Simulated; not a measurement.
## F_i (4-fold void) (0) in a 64-atom cell of KPF6 (R-3)

Aim: the structure, spin and electronic states of F_i (4-fold void) in KPF6 (R-3) with charge 0. The model is a cell of 64 host atoms with 1 F put in.

Method: plane-wave PAW DFT, PBEsol; relaxation and single points of a defect supercell.

### 1. The structure

The cell holds 65 atoms: 8 K, 8 P and 49 F. Its edges and angles: a = 9.665 Å, b = 9.665 Å, c = 9.665 Å, α = 98.2°, β = 98.2°, γ = 98.2°. It derives from KPF6 (space group R-3). Nearest the centre at fractional (0.475, 0.191, 0.326): F65 at 0.00 Å, F7 at 1.87 Å, F37 at 1.87 Å, F8 at 1.96 Å, F36 at 1.98 Å, K1 at 2.37 Å, P42 at 2.68 Å, F14 at 2.83 Å.

As a file:

```xyz
65
Lattice="7.3059 4.2181 4.7174 -7.3059 4.2181 4.7174 0.0000 -8.4361 4.7174" Properties=species:S:1:pos:R:3 pbc="T T T"
K     0.0000    0.0000    3.5380
P     0.0000    0.0000    0.0000
F    -2.4695    1.5192    3.3042
F    -0.0809   -2.8983    3.3042
F    -2.5505   -1.3791    3.7719
F     0.0809    2.8983    3.7719
F     2.4695   -1.5192    3.7719
F     2.5505    1.3791    3.3042
K     0.0000   -4.2181    5.8967
P     0.0000   -4.2181    2.3587
F    -2.4695   -2.6988    5.6629
F    -0.0809   -7.1163    5.6629
F    -2.5505   -5.5971    6.1306
F     0.0809   -1.3198    6.1306
F     2.4695   -5.7373    6.1306
F     2.5505   -2.8390    5.6629
K    -3.6529    2.1090    5.8967
P    -3.6529    2.1090    2.3587
F    -6.1225    3.6283    5.6629
F    -3.7339   -0.7893    5.6629
F    -6.2034    0.7300    6.1306
F    -3.5720    5.0073    6.1306
F    -1.1834    0.5898    6.1306
F    -1.1025    3.4881    5.6629
K    -3.6529   -2.1090    8.2554
P    -3.6529   -2.1090    4.7174
F    -6.1225   -0.5898    8.0216
F    -3.7339   -5.0073    8.0216
F    -6.2034   -3.4881    8.4893
F    -3.5720    0.7893    8.4893
F    -1.1834   -3.6283    8.4893
F    -1.1025   -0.7300    8.0216
K     3.6529    2.1090    5.8967
P     3.6529    2.1090    2.3587
F     1.1834    3.6283    5.6629
F     3.5720   -0.7893    5.6629
F     1.1025    0.7300    6.1306
F     3.7339    5.0073    6.1306
F     6.1225    0.5898    6.1306
F     6.2034    3.4881    5.6629
K     3.6529   -2.1090    8.2554
P     3.6529   -2.1090    4.7174
F     1.1834   -0.5898    8.0216
F     3.5720   -5.0073    8.0216
F     1.1025   -3.4881    8.4893
F     3.7339    0.7893    8.4893
F     6.1225   -3.6283    8.4893
F     6.2034   -0.7300    8.0216
K     0.0000    4.2181    8.2554
P     0.0000    4.2181    4.7174
F    -2.4695    5.7373    8.0216
F    -0.0809    1.3198    8.0216
F    -2.5505    2.8390    8.4893
F     0.0809    7.1163    8.4893
F     2.4695    2.6988    8.4893
F     2.5505    5.5971    8.0216
K     0.0000    0.0000   10.6141
P     0.0000    0.0000    7.0761
F    -2.4695    1.5192   10.3803
F    -0.0809   -2.8983   10.3803
F    -2.5505   -1.3791   10.8480
F     0.0809    2.8983   10.8480
F     2.4695   -1.5192   10.8480
F     2.5505    1.3791   10.3803
F     2.0766    0.0642    4.6821
```

The host's dielectric constants go in as inputs: (1.88, 1.88, 1.92) for the electrons alone, (7.64, 7.64, 5.17) with the ions, from a response run on this crystal (DFPT, PBEsol) at that run's own cell.

The cell's shortest repeat is 9.7 Å.

Spin is on, and the cell's moment is fixed at 1 μB.

### 2. Relaxation, PBEsol

Each atom starts 0.05 Å or so off its site in a random direction. Forces are taken at one point at (¼, ¼, ¼). The electron count is odd, so at least one spin is unpaired; this run locks the moment at 1 μB.

Input file q0_M1.relax/input.yaml:

```yaml
crystal:
  lattice:
    - [3.6529428, 2.10902751, 2.35869569]
    - [-3.6529428, 2.10902751, 2.35869569]
    - [0.0, -4.21805502, 2.35869569]
  atoms:
    - { symbol: K, position: [0.5, 0.5, 0.5] }
    - { symbol: P, position: [0.0, 0.0, 0.0] }
    - { symbol: F, position: [0.24899505, 0.92503078, 0.2268398] }
    - { symbol: F, position: [0.2268398, 0.24899505, 0.92503078] }
    - { symbol: F, position: [0.07496922, 0.7731602, 0.75100495] }
    - { symbol: F, position: [0.7731602, 0.75100495, 0.07496922] }
    - { symbol: F, position: [0.75100495, 0.07496922, 0.7731602] }
    - { symbol: F, position: [0.92503078, 0.2268398, 0.24899505] }
  supercell: [2, 2, 2]
  defects:
    - { interstitial: { symbol: F, position: [0.475497, 0.191254, 0.325764] } }
basis:
  ecutwfc: 420
  xc_grid: 2
hamiltonian:
  xc: pbesol
kpoints:
  mp_grid: { grid: [1, 1, 1], shift: [0.25, 0.25, 0.25] }
magnetization:
  spin_polarized: true
  initial_magnetization: 1
  spin_locking: { lock_magnetization: hard }
scf:
  occupations: { method: fixed }
  max_iter: 100
output:
  forces: true
  charged_corrections: { epsilon: [1.88, 1.88, 1.92], static_epsilon: [7.64, 7.64, 5.17] }
relax:
  f_tol: 0.02
  max_steps: 80
  random_displacement: { amplitude: 0.05, seed: 4638 }
checkpoint:
  write: "../q0_M1.relax.run"
  compress: false
  write_wavefunctions: true
  write_every: 100000
```

Run with:

```console
dft run input.yaml --threads 4 --pin off --max-ram 7536MiB --backend cpu --events-out ev --progress --plain --runs-dir out
```

Numbers of over 12 decimals in the logs are rounded to 6 here.

The log of the run:

```text
[... repeated set-up lines and file paths are left out, and long positions are rounded to six places ...]
Engine: dft, aarch64-unknown-linux-gnu
Pseudopotentials: kind: paw
Pseudopotential: K, paw, valence charge 9, recommended cutoff 420 eV (normal), K.paw
Pseudopotential: P, paw, valence charge 5, recommended cutoff 420 eV (normal), P.paw
Pseudopotential: F, paw, valence charge 7, recommended cutoff 420 eV (normal), F.paw
Functional definition: PBEsol
  exchange = pbesol_x
  correlation = pbesol_c
Crystal: 65 atoms, lattice volume = 872.245 Å³
Basis set: ecut = 420 eV, 17013 PW (Γ), exchange–correlation on 144×144×144 points (8 copies of the dense FFT grid, shifted against one another)
Bands: 293, of which v1, the nominal top of the filled ones, is band 228 counted from 1 (227 counted from 0)
Symmetry: 1 space group operations
k-points: 1
Non-local potential: K, projectors of the file, l = 0: 3, l = 1: 2, l = 2: 2
Non-local potential: P, projectors of the file, l = 0: 2, l = 1: 2, l = 2: 2
Non-local potential: F, projectors of the file, l = 0: 2, l = 1: 2, l = 2: 1
PAW form: soft (Blöchl's): semilocal exchange-correlation on the pseudo side does not see the compensation charge
PAW frozen core: K, regenerated for the run's functional, and the local potential with it (the file was generated under x = pbe(κ = 0.804, μ = 0.219515), c = pbe(β = 0.066725))
PAW frozen core: P, regenerated for the run's functional, and the local potential with it (the file was generated under x = pbe(κ = 0.804, μ = 0.219515), c = pbe(β = 0.066725))
PAW frozen core: F, regenerated for the run's functional, and the local potential with it (the file was generated under x = pbe(κ = 0.804, μ = 0.219515), c = pbe(β = 0.066725))
PAW one-centre angular grid: K, 110 points (default); XC on 64 Gauss nodes
PAW one-centre angular grid: P, 110 points (default); XC on 64 Gauss nodes
PAW one-centre angular grid: F, 110 points (default); XC on 64 Gauss nodes
Initial density: superposition of atomic densities (chi_scale 0.1, normalization cell, long waves kept (reshape's long-wave potential 0.15 eV rms))
Starting moments: Σ|m| = 1 μB on 65 of 65 sites
Initial wavefunctions: pseudopotential atomic-orbital guess
Functional: x = pbesol(κ = 0.804, μ = 0.123457), c = pbesol(β = 0.046)
SCF iter   1: F=—  HF=-57339.544166 eV  |F-HF|=—  |Δ(HF+E_count)|=         —  Δρ=4.06e-2 (↑3.60e-2 ↓4.06e-2)  dr2=6.31e1  dr2_m=1.19e0  M=1.000 μB ∫|m|=1.074 μB  β_m=0.30  ethr=3.10e-3  ⟨swp⟩=14.0  Hψ=2100  notcnv=0  defer=128
preconditioner: auto → Resta (q_TF=auto, 2.448 Å⁻¹)  ε∞=3.2  [insulator: Δε(μ)=1.257 eV  Ē_g=17.696 eV  n_scr=212 (ndim 8)  ℏωp=26.3 eV  f_vac=0.080  ε∞_Penn≈3.2]
spin=Collinear: Resta preconditioning applied to the charge; magnetization (m = ρ↑ − ρ↓) channel mixes plain (no charge-response kernel on spin).
SCF iter   2: F=—  HF=-57325.078970 eV  |F-HF|=—  |Δ(HF+E_count)|=    1.45e1  Δρ=2.79e-2 (↑2.53e-2 ↓2.79e-2)  dr2=3.11e1  dr2_m=6.64e-1  M=1.000 μB ∫|m|=1.069 μB  β_m=0.63  ethr=3.10e-3  ⟨swp⟩=6.0  Hψ=1095  notcnv=0  defer=126
SCF iter   3: F=—  HF=-57310.926845 eV  |F-HF|=—  |Δ(HF+E_count)|=    1.42e1  Δρ=6.51e-3 (↑5.44e-3 ↓6.51e-3)  dr2=1.50e0  dr2_m=1.95e-2  M=1.000 μB ∫|m|=1.097 μB  β_m=0.79  ethr=3.10e-3  ⟨swp⟩=7.5  Hψ=1068  notcnv=0  defer=123
SCF iter   4: F=—  HF=-57310.497987 eV  |F-HF|=—  |Δ(HF+E_count)|=   4.29e-1  Δρ=4.75e-3 (↑4.34e-3 ↓4.75e-3)  dr2=4.64e-1  dr2_m=6.25e-3  M=1.000 μB ∫|m|=1.091 μB  β_m=0.72  ethr=3.29e-4  ⟨swp⟩=5.0  Hψ=1085  notcnv=0  defer=127
SCF iter   5: F=—  HF=-57310.383287 eV  |F-HF|=—  |Δ(HF+E_count)|=   1.15e-1  Δρ=1.11e-3 (↑9.31e-4 ↓1.11e-3)  dr2=2.39e-2  dr2_m=3.51e-4  M=1.000 μB ∫|m|=1.086 μB  β_m=0.77  ethr=1.02e-4  ⟨swp⟩=4.0  Hψ=1050  notcnv=0  defer=127
SCF iter   6: F=—  HF=-57310.393169 eV  |F-HF|=—  |Δ(HF+E_count)|=   9.88e-3  Δρ=9.82e-4 (↑6.51e-4 ↓9.82e-4)  dr2=1.34e-2  dr2_m=6.01e-4  M=1.000 μB ∫|m|=1.084 μB  β_m=0.68  ethr=5.25e-6  ⟨swp⟩=4.0  Hψ=1136  notcnv=0  defer=127
SCF iter   7: F=—  HF=-57310.392483 eV  |F-HF|=—  |Δ(HF+E_count)|=   6.86e-4  Δρ=1.66e-4 (↑1.42e-4 ↓1.66e-4)  dr2=6.44e-4  dr2_m=8.23e-6  M=1.000 μB ∫|m|=1.083 μB  β_m=0.73  ethr=2.94e-6  ⟨swp⟩=3.0  Hψ=923  notcnv=0  defer=127
SCF iter   8: F=—  HF=-57310.394994 eV  |F-HF|=—  |Δ(HF+E_count)|=   2.51e-3  Δρ=8.21e-5 (↑6.62e-5 ↓8.21e-5)  dr2=1.18e-4  dr2_m=3.01e-6  M=1.000 μB ∫|m|=1.083 μB  β_m=0.69  ethr=1.42e-7  ⟨swp⟩=2.5  Hψ=1096  notcnv=0  defer=127
SCF iter   9: F=—  HF=-57310.395039 eV  |F-HF|=—  |Δ(HF+E_count)|=   4.45e-5  Δρ=2.61e-5 (↑2.38e-5 ↓2.61e-5)  dr2=1.41e-5  dr2_m=9.93e-8  M=1.000 μB ∫|m|=1.083 μB  β_m=0.76  ethr=2.58e-8  ⟨swp⟩=2.0  Hψ=910  notcnv=0  defer=127
SCF iter  10: F=-57310.395057 eV  HF=-57310.395057 eV  |F-HF|=3.61e-7  |Δ(HF+E_count)|=   1.83e-5  Δρ=1.26e-5 (↑9.87e-6 ↓1.26e-5)  dr2=2.69e-6  dr2_m=6.61e-8  M=1.000 μB ∫|m|=1.083 μB  ethr=2.20e-9  ⟨swp⟩=4.0  Hψ=1650  notcnv=0
SCF 1 converged in 10 iterations: F = -57310.395057 eV  dr2 = 2.69e-6
  greatest PAW one-centre occupation: 0.987 electrons in one spin orbital (limit 2), on the K atom at site 0 (counted from 0), in its partial waves of l = 0
relax step   1: F+E_penalty+E_count = -57310.39505650 eV  Δ(F+E_penalty+E_count) = +0.000e0 eV  max|allowed force component| = 3.503e0 eV/Å  Δτ_max = 0.0000 Å  (10 SCF iters, dr2 threshold 1.00e-5 eV, accepted)
[... the SCF cycles and remarks between the steps are left out from here to the last step ...]
relax step   2: F+E_penalty+E_count = -57312.61086456 eV  Δ(F+E_penalty+E_count) = -2.216e0 eV  max|allowed force component| = 2.453e0 eV/Å  Δτ_max = 0.1931 Å  (7 SCF iters, dr2 threshold 1.00e-4 eV, accepted)
relax step   3: F+E_penalty+E_count = -57313.59089178 eV  Δ(F+E_penalty+E_count) = -9.800e-1 eV  max|allowed force component| = 9.881e-1 eV/Å  Δτ_max = 0.1947 Å  (7 SCF iters, dr2 threshold 1.00e-4 eV, accepted)
relax step   4: F+E_penalty+E_count = -57313.74917730 eV  Δ(F+E_penalty+E_count) = -1.583e-1 eV  max|allowed force component| = 6.035e-1 eV/Å  Δτ_max = 0.1614 Å  (7 SCF iters, dr2 threshold 1.00e-4 eV, accepted)
relax step   5: F+E_penalty+E_count = -57313.82662764 eV  Δ(F+E_penalty+E_count) = -7.745e-2 eV  max|allowed force component| = 1.748e-1 eV/Å  Δτ_max = 0.1521 Å  (7 SCF iters, dr2 threshold 5.91e-5 eV, accepted)
relax step   6: F+E_penalty+E_count = -57313.83116577 eV  Δ(F+E_penalty+E_count) = -4.538e-3 eV  max|allowed force component| = 2.654e-1 eV/Å  Δτ_max = 0.2000 Å  (9 SCF iters, dr2 threshold 2.56e-6 eV, accepted)
[...]
relax step  19: F+E_penalty+E_count = -57313.92201839 eV  Δ(F+E_penalty+E_count) = -3.034e-2 eV  max|allowed force component| = 2.114e-1 eV/Å  Δτ_max = 0.1916 Å  (9 SCF iters, dr2 threshold 4.43e-6 eV, accepted)
relax step  20: F+E_penalty+E_count = -57313.94988163 eV  Δ(F+E_penalty+E_count) = -2.786e-2 eV  max|allowed force component| = 3.978e-1 eV/Å  Δτ_max = 0.1953 Å  (8 SCF iters, dr2 threshold 1.96e-5 eV, accepted)
relax step  21: F+E_penalty+E_count = -57313.97377358 eV  Δ(F+E_penalty+E_count) = -2.389e-2 eV  max|allowed force component| = 3.828e-1 eV/Å  Δτ_max = 0.1373 Å  (7 SCF iters, dr2 threshold 1.00e-4 eV, accepted)
relax step  22: F+E_penalty+E_count = -57313.98707215 eV  Δ(F+E_penalty+E_count) = -1.330e-2 eV  max|allowed force component| = 3.847e-1 eV/Å  Δτ_max = 0.2000 Å  (6 SCF iters, dr2 threshold 1.00e-4 eV, accepted)
relax step  23: F+E_penalty+E_count = -57313.94614534 eV  Δ(F+E_penalty+E_count) = +4.093e-2 eV  max|allowed force component| = 4.040e-1 eV/Å  Δτ_max = 0.2000 Å  (7 SCF iters, dr2 threshold 1.00e-4 eV, rejected (line search))
relax step  24: F+E_penalty+E_count = -57314.01619792 eV  Δ(F+E_penalty+E_count) = -2.913e-2 eV  max|allowed force component| = 8.935e-2 eV/Å  Δτ_max = 0.1000 Å  (11 SCF iters, accepted)
relax step  25: F+E_penalty+E_count = -57314.01937007 eV  Δ(F+E_penalty+E_count) = -3.172e-3 eV  max|allowed force component| = 4.724e-2 eV/Å  Δτ_max = 0.0657 Å  (8 SCF iters, dr2 threshold 4.99e-7 eV, accepted)
relax step  26: F+E_penalty+E_count = -57314.02074135 eV  Δ(F+E_penalty+E_count) = -1.371e-3 eV  max|allowed force component| = 4.996e-2 eV/Å  Δτ_max = 0.0393 Å  (8 SCF iters, accepted)
relax step  27: F+E_penalty+E_count = -57314.02145713 eV  Δ(F+E_penalty+E_count) = -7.158e-4 eV  max|allowed force component| = 4.551e-2 eV/Å  Δτ_max = 0.0328 Å  (7 SCF iters, dr2 threshold 6.98e-7 eV, accepted)
relax step  28: F+E_penalty+E_count = -57314.02189983 eV  Δ(F+E_penalty+E_count) = -4.427e-4 eV  max|allowed force component| = 3.121e-2 eV/Å  Δτ_max = 0.0258 Å  (6 SCF iters, dr2 threshold 1.72e-6 eV, accepted)
relax step  29: F+E_penalty+E_count = -57314.02227256 eV  Δ(F+E_penalty+E_count) = -3.727e-4 eV  max|allowed force component| = 3.002e-2 eV/Å  Δτ_max = 0.0297 Å  (7 SCF iters, dr2 threshold 4.58e-7 eV, accepted)
relax step  30: F+E_penalty+E_count = -57314.02251069 eV  Δ(F+E_penalty+E_count) = -2.381e-4 eV  max|allowed force component| = 2.840e-2 eV/Å  Δτ_max = 0.0256 Å  (7 SCF iters, dr2 threshold 4.24e-7 eV, accepted)
relax step  31: F+E_penalty+E_count = -57314.02270213 eV  Δ(F+E_penalty+E_count) = -1.914e-4 eV  max|allowed force component| = 2.748e-2 eV/Å  Δτ_max = 0.0223 Å  (6 SCF iters, dr2 threshold 7.22e-7 eV, accepted)
relax step  32: F+E_penalty+E_count = -57314.02285911 eV  Δ(F+E_penalty+E_count) = -1.570e-4 eV  max|allowed force component| = 2.366e-2 eV/Å  Δτ_max = 0.0093 Å  (6 SCF iters, dr2 threshold 6.76e-7 eV, accepted)
relax step  33: F+E_penalty+E_count = -57314.02295266 eV  Δ(F+E_penalty+E_count) = -9.355e-5 eV  max|allowed force component| = 1.341e-2 eV/Å  Δτ_max = 0.0118 Å  (6 SCF iters, dr2 threshold 4.15e-7 eV, accepted)
iter 1 solved again at ethr=6.73e-11 eV; its pass at ethr=3.10e-3 eV (dr2=3.06e-7 eV) is discarded
SCF iter   1: F=—  HF=-57314.022953 eV  |F-HF|=—  |Δ(HF+E_count)|=         —  Δρ=4.27e-6 (↑2.94e-6 ↓4.27e-6)  dr2=3.06e-7  dr2_m=1.40e-8  M=1.000 μB ∫|m|=1.088 μB  β_m=0.30  ethr=6.73e-11  ⟨swp⟩=1.0  Hψ=1352  notcnv=0  defer=118
SCF iter   2: F=-57314.022953 eV  HF=-57314.022953 eV  |F-HF|=5.50e-8  |Δ(HF+E_count)|=   2.06e-9  Δρ=1.94e-6 (↑1.64e-6 ↓1.94e-6)  dr2=9.71e-8  dr2_m=3.20e-9  M=1.000 μB ∫|m|=1.088 μB  ethr=2.20e-11  ⟨swp⟩=2.0  Hψ=1693  notcnv=0
SCF 34 converged in 2 iterations: F = -57314.022953 eV  dr2 = 9.71e-8
relax step  34: F+E_penalty+E_count = -57314.02295278 eV  Δ(F+E_penalty+E_count) = -1.175e-7 eV  max|allowed force component| = 1.339e-2 eV/Å  Δτ_max = 0.0000 Å  (2 SCF iters, accepted)
NSCF: frozen V_eff on 1 k-points
the band table was solved once a step of the walk had ended and its energy, with any forces and stress, was formed, with the checks that follow a solve (2705 applications of the Hamiltonian). They found nothing against the state; [...]
SCF converged after 2 iterations
Magnetization: 1.0000 μB (228.0000 up, 227.0000 down)
Absolute magnetization: 1.0896 μB (∫|ρ↑−ρ↓|, with the PAW one-centre terms)
Spin contamination: 0.0017 ħ² per cell (⟨S²⟩ above its minimum at these occupations)
Per-site moments (μB) at R_I (Å): [(-0.000646609, 1.054807), (-2.5047675056464038e-6, 0.668194), (-2.6593799982193097e-7, 0.670686), [... 62 left out ...]
Free energy (F): -57314.022953 eV
Harris-Foulkes:  -57314.022953 eV  (|F-HF|=5.50e-8)
Internal energy: -57314.022953 eV  (E = F + TS)
E sigma→0 (E₀):  -57314.022953 eV
Fermi energy:    0.762162 (↑ 0.534346, ↓ 0.762162) eV
--- Per-component energies (eV) ---
  E_band       = -3494.551120
  E_kinetic    = 12819.878901
  E_local      = -38462.069140  (includes V_loc(G=0)·N_el)
  E_nonlocal   = 3945.794573
  E_hartree    = 14258.847810
  E_xc         = -5427.598699
  E_vxc        = -6789.270691  (∫ρ·V_xc dr)
  E_paw        = -20018.770590  (= ΣΔE_a)
  E_vpaw       = -3526.680586  (= ΣTr[D̂ρ^β])
  E_aug_tail   = 0.101071  (compensation charges beyond the density's cutoff)
  E_ewald      = -24433.518419
  E_core_change = 3.311539  (= ΣΔE_core)
  E_smearing   = -0.000000  (= −TS)
  E_closure    = -0.000000  (closes the sum)
  Σ components = -57314.022953   (vs F -57314.022953, Δ=0.00e0)
--- Forces (eV/Å), atoms counted from 1 ---
  atom   1  K      0.00175631     0.00015234    -0.00042046
  atom   2  P      0.00299634    -0.00683933     0.00364892
  [... 4 atoms left out ...]
  atom   7  F      0.00072518    -0.00117342     0.00079257
  atom   8  F      0.00043538    -0.00151820     0.00487026
  [... 5 atoms left out ...]
  atom  14  F     -0.00041746     0.00069639    -0.00434615
  [... 1 atom left out ...]
  atom  16  F     -0.00027281    -0.00101175    -0.00026410
  [... 16 atoms left out ...]
  atom  33  K     -0.00109662    -0.00038045    -0.00064058
  [... 2 atoms left out ...]
  atom  36  F     -0.00049011    -0.00016463     0.00006132
  atom  37  F     -0.00112357    -0.00469530    -0.00004468
  [... 4 atoms left out ...]
  atom  42  P     -0.00123797     0.00514535     0.00367534
  [... 22 atoms left out ...]
  atom  65  F     -0.00052900     0.00122854    -0.00283195
  max |Σ_I F_I| component: 2.24e-4 eV/Å
--- Band table (eV) ---
  k-point 0 ↑: bands = ["-25.0141", "-25.0108", "-24.9947", "-24.9911", [... 285 left out ...] "13.7757", "13.7935", "13.8866", "13.9248"]
  k-point 0 ↓: bands = ["-25.0141", "-25.0108", "-24.9947", "-24.9911", [... 285 left out ...] "13.7797", "13.7967", "13.8912", "13.9266"]
--- Relaxed structure (34 steps of the walk, 32 accepted, 0 SCFs on fresh bases) ---
  F+E_penalty+E_count = -57314.02295278 eV   max|allowed force component| = 1.339e-2 eV/Å
  atoms:
    - { symbol: K, position: [0.236255, 0.255900, 0.256023] }
    - { symbol: P, position: [-0.004181, 0.002311, 0.004144] }
    [... 4 atoms left out ...]
    - { symbol: F, position: [0.375472, 0.034238, 0.393341] }
    - { symbol: F, position: [0.400116, 0.075053, 0.099963] }
    [... 5 atoms left out ...]
    - { symbol: F, position: [0.414672, 0.368096, 0.526054] }
    [... 1 atom left out ...]
    - { symbol: F, position: [0.461204, 0.110607, 0.631067] }
    [... 16 atoms left out ...]
    - { symbol: K, position: [0.761762, 0.243051, 0.245014] }
    [... 2 atoms left out ...]
    - { symbol: F, position: [0.613940, 0.123585, 0.471483] }
    - { symbol: F, position: [0.597690, 0.423395, 0.401224] }
    [... 4 atoms left out ...]
    - { symbol: P, position: [0.500481, -0.001721, 0.506336] }
    [... 22 atoms left out ...]
    - { symbol: F, position: [0.498989, 0.249045, 0.250878] }
```

The job ended after 14 min (4 threads of Arm Neoverse V1, shared host; peak memory 2.9 GiB; 53 min of CPU time).

The steps of the relaxation (22 of 34):

| step | energy less that of the first step (eV) | largest force component (eV/Å) |
| --- | --- | --- |
| 1 | 0.0000 | 3.5030 |
| 3 | -3.1958 | 0.9881 |
| 4 | -3.3541 | 0.6035 |
| 6 | -3.4361 | 0.2654 |
| 7 | -3.4599 | 0.0959 |
| 9 | -3.4655 | 0.0621 |
| 10 | -3.4693 | 0.0472 |
| 12 | -3.4710 | 0.0328 |
| 14 | -3.4724 | 0.0423 |
| 15 | -3.4751 | 0.1011 |
| 17 | -3.4814 | 0.1518 |
| 18 | -3.4966 | 0.1005 |
| 20 | -3.5548 | 0.3978 |
| 21 | -3.5787 | 0.3828 |
| 23 | -3.5511 | 0.4040 |
| 25 | -3.6243 | 0.0472 |
| 26 | -3.6257 | 0.0500 |
| 28 | -3.6268 | 0.0312 |
| 29 | -3.6272 | 0.0300 |
| 31 | -3.6276 | 0.0275 |
| 32 | -3.6278 | 0.0237 |
| 34 | -3.6279 | 0.0134 |

Relaxation steps 11, 23 were tried and not accepted.

The atoms that moved most (Å, from the sites as typed, ahead of the random displacement, the mean shift of all atoms taken out):

| atom | dx | dy | dz | length |
| --- | --- | --- | --- | --- |
| F65 | -0.245 | 0.972 | 0.035 | 1.003 |
| F8 | -0.170 | -0.221 | -0.587 | 0.649 |
| F37 | 0.177 | 0.190 | 0.584 | 0.639 |
| F52 | -0.191 | -0.114 | 0.309 | 0.381 |
| F22 | 0.202 | 0.081 | -0.309 | 0.378 |
| F15 | 0.154 | 0.051 | -0.301 | 0.342 |
| F43 | -0.142 | -0.083 | 0.299 | 0.341 |
| F44 | -0.256 | -0.214 | -0.049 | 0.337 |

The largest force component ends at 0.0134 eV/Å, within the tolerance of 0.02 eV/Å. The energy fell by 3.63 eV, counted from the randomly displaced start.

Neighbours of F65 at the end:

| atom | distance (Å) |
| --- | --- |
| F37 | 2.076 |
| F8 | 2.077 |
| K1 | 2.557 |
| K33 | 2.557 |
| F36 | 2.774 |
| F6 | 2.777 |
| F7 | 2.865 |
| F35 | 2.869 |

(Part 1 of 2 ends here.)

[Logs are printed without paths, hosts, clocks, repeated set-up lines and the standing remarks that a program may print on its own settings, such as how far it seeks lower states.]

[Hosts, paths, dates, database ids (printed as entryN), source tags and the programs' standing remarks are cut or masked in the printed files.]

[A defect's name tells the site on which it was built; relaxed atoms can leave that site.]

[For some hosts the program warned that the k-mesh of the response run may be too coarse for force constants and the static dielectric constant; such warnings are not shown here.]
